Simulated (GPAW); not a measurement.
# Energy-loss spectra of TePb at finite momentum

What would EELS show for TePb at finite q?

Method: DFT, PBE, plane-wave PAW (GPAW data sets), scalar-relativistic, RPA, finite momentum transfer, in GPAW 26.7.0.

Most raw output is cut from this account.

**1. The starting structure**

It takes space group Fm-3m (No. 225, cubic). The conventional cell has a = 6.462 Å, b = 6.462 Å, c = 6.462 Å, α = 90.00°, β = 90.00°, γ = 90.00°. Nearest to Pb lie 6 Te at 3.23 Å. Te has 6 Pb at 3.23 Å nearest. Farther neighbours and most contacts between anions are not listed.

As a file:

```cif
data_structure
_symmetry_space_group_name_H-M 'P 1'
_symmetry_Int_Tables_number 1
_cell_length_a 4.5693
_cell_length_b 4.5693
_cell_length_c 4.5693
_cell_angle_alpha 60.000
_cell_angle_beta 60.000
_cell_angle_gamma 60.000
_cell_volume 67.46
loop_
_atom_site_label
_atom_site_type_symbol
_atom_site_fract_x
_atom_site_fract_y
_atom_site_fract_z
_atom_site_occupancy
Pb1 Pb 0.00000 0.00000 0.00000 1
Te2 Te 0.50000 0.50000 0.50000 1
```

**2. Ground state**

First the ground state: is it a metal or has it a gap?

This step: DFT, PBE, plane-wave PAW (GPAW data sets), scalar-relativistic, ground state (GPAW 26.7.0).

gs.py

```python
from ase import Atoms
from ase.dft.bandgap import bandgap
from gpaw import GPAW, PW, FermiDirac

atoms = Atoms(['Pb', 'Te'],
              cell=[[0.000000000000, 3.231000000000, 3.231000000000],
                    [3.231000000000, 0.000000000000, 3.231000000000],
                    [3.231000000000, 3.231000000000, 0.000000000000]],
              scaled_positions=[[0.000000000000, 0.000000000000, 0.000000000000],
                                [0.500000000000, 0.500000000000, 0.500000000000]],
              pbc=[True, True, True])
atoms.calc = GPAW(mode=PW(500), xc='PBE', kpts={'size': (6, 6, 6), 'gamma': True},
                  occupations=FermiDirac(0.05), maxiter=150, txt='gs.txt')
print('energy (eV)', atoms.get_potential_energy())
print('Fermi level (eV)', atoms.calc.get_fermi_level())
print('valence electrons', atoms.calc.get_number_of_electrons())
print('gap (eV)', bandgap(atoms.calc, output=None)[0])
print('direct gap (eV)', bandgap(atoms.calc, direct=True, output=None)[0])
atoms.calc.write('gs.gpw')
```

Command:

```sh
$ OMP_NUM_THREADS=1 python gs.py
```

Elapsed: 6 s, on 1 thread of Arm Neoverse V2, shared host; peak memory 0.15 GiB.

Numbers from this step:

```
energy                 : -7.795 eV
Fermi energy           : 6.044 eV
gap on the k-mesh      : 0.6922 eV
direct gap on the mesh : 0.6922 eV
electrons              : 20
```

There is a gap, 0.69 eV on this mesh (points off the mesh can give less).

**3. Bands for the response**

At the fixed density, many empty bands are solved on the mesh of the response, since the spectrum sums over them.

This step: DFT, PBE, plane-wave PAW (GPAW data sets), scalar-relativistic, bands at fixed density (GPAW 26.7.0).

nscf.py

```python
from ase.dft.bandgap import bandgap
from gpaw import GPAW, FermiDirac

calc = GPAW('gs.gpw').fixed_density(kpts={'size': (9, 9, 9), 'gamma': True}, nbands=48, convergence={'bands': 42},
                                    occupations=FermiDirac(0.001), txt='nscf.txt')
print('gap (eV)', bandgap(calc, output=None)[0])
print('direct gap (eV)', bandgap(calc, direct=True, output=None)[0])
print('top band over the Fermi level (eV)', min(calc.get_eigenvalues(kpt=k)[41] for k in range(len(calc.get_ibz_k_points()))) - calc.get_fermi_level())
calc.write('full.gpw', mode='all')
```

Command:

```sh
$ OMP_NUM_THREADS=1 python nscf.py
```

Elapsed: 64 s, on 1 thread; peak memory 0.21 GiB.

This step gave:

```
gap on the k-mesh      : 0.8757 eV
direct gap on the mesh : 0.8757 eV
```

**4. Loss at finite momentum**

At finite momentum transfer the loss function −Im 1/ε shows plasmons and single-particle transitions.

This step: DFT, PBE, plane-wave PAW (GPAW data sets), scalar-relativistic, RPA, finite momentum transfer (GPAW 26.7.0).

eels.py

```python
import numpy as np
from gpaw.response.df import DielectricFunction

df = DielectricFunction('full.gpw', frequencies={'type': 'nonlinear', 'domega0': 0.03, 'omega2': 8},
                        ecut=50,
                        eta=0.15,
                        nbands=42,
                        txt='df.txt')
for i, q_c in enumerate([[0.1111111111, 0.0000000000, 0.0000000000], [0.2222222222, 0.0000000000, 0.0000000000], [0.3333333333, 0.0000000000, 0.0000000000], [0.4444444444, 0.0000000000, 0.0000000000]]):
    df.get_eels_spectrum(xc='RPA', q_c=np.array(q_c), filename=f'eels_{i}.csv')
```

Command:

```sh
$ OMP_NUM_THREADS=1 python eels.py
```

It took 51 s on 1 thread; peak memory 0.3 GiB.

This step gave:

| Item | Value |
| --- | --- |
| centre of weight of the strongest loss peak in the window | 14.21 eV |

The loss function −Im 1/ε(q,E) has structure finer than the step of the table below, so its rows give means over 1 eV, whole bins alone (the curve runs from 0 to 27.6 eV). Peaks (eV: height): q = 0.19 Å⁻¹ 14.1: 2.49, 18.7: 1.11; q = 0.37 Å⁻¹ 15.0: 2.19, 18.7: 1.23; q = 0.56 Å⁻¹ 8.3: 0.712, 15.2: 1.68, 18.9: 1.36; q = 0.75 Å⁻¹ 8.4: 0.752, 15.4: 1.25, 19.8: 1.55.

The momentum lies along (-0.58, 0.58, 0.58); shown as far as the bands summed reach, 28 eV; sum at mesh points, not converged in k. Loss function −Im 1/ε(q,E) against energy loss; means over each step:

```
energy loss (eV)  q = 0.19 Å⁻¹  q = 0.37 Å⁻¹  q = 0.56 Å⁻¹  q = 0.75 Å⁻¹
               1       0.00435       0.00308       0.00229       0.00194
               2        0.0141        0.0122       0.00981       0.00776
               3        0.0286        0.0269        0.0253        0.0217
               4        0.0581        0.0419        0.0475        0.0468
               5         0.151        0.0794        0.0623        0.0826
               6         0.308         0.197         0.100         0.113
               7         0.325         0.373         0.295         0.173
               8         0.342         0.541         0.640         0.547
               9         0.458         0.440         0.536         0.572
              10         0.602         0.527         0.473         0.472
              11         0.774         0.718         0.585         0.526
              12          1.16         0.998         0.774         0.528
              13          1.56          1.29          1.02         0.808
              14          2.23          1.72          1.29         0.905
              15          2.01          2.02          1.58          1.09
              16          1.23          1.33          1.41          1.19
              17         0.947          1.05          1.14          1.08
              18         0.788         0.819         0.927          1.04
              19         0.963          1.08          1.23          1.29
              20         0.918          1.03          1.26          1.51
              21         0.920          1.05          1.20          1.41
              22         0.815         0.850         0.905          1.00
              23         0.659         0.668         0.703         0.776
              24         0.491         0.484         0.477         0.525
              25         0.410         0.404         0.414         0.438
              26         0.389         0.367         0.364         0.387
              27         0.396         0.386         0.377         0.390
```

**5. Outcome**

- centre of weight of the strongest loss peak in the window (loss at finite momentum, q = 0.19 per Å): 14.2 eV

**Reading.** At q = 0.19 Å⁻¹ the loss function has distinct maxima near 14.1 eV, 18.7 eV, 19.8 eV and 21.0 eV. Heights and fine structure depend on the k-mesh and the broadening typed. Spin-orbit coupling is left out although heavy atoms are present. The window ends at 28 eV, and stronger loss can lie above it. Excitons are missing, and the PBE gap sets the onset of loss too low as a rule.

[Machine, clock and banner lines and Python warnings are left out of the logs.]

[Logs are printed without paths, hosts, clocks, repeated set-up lines and the standing remarks that a program may print on its own settings, such as how far it seeks lower states.]

[Hosts, paths, dates, database ids (printed as entryN), source tags and the programs' standing remarks are cut or masked in the printed files.]
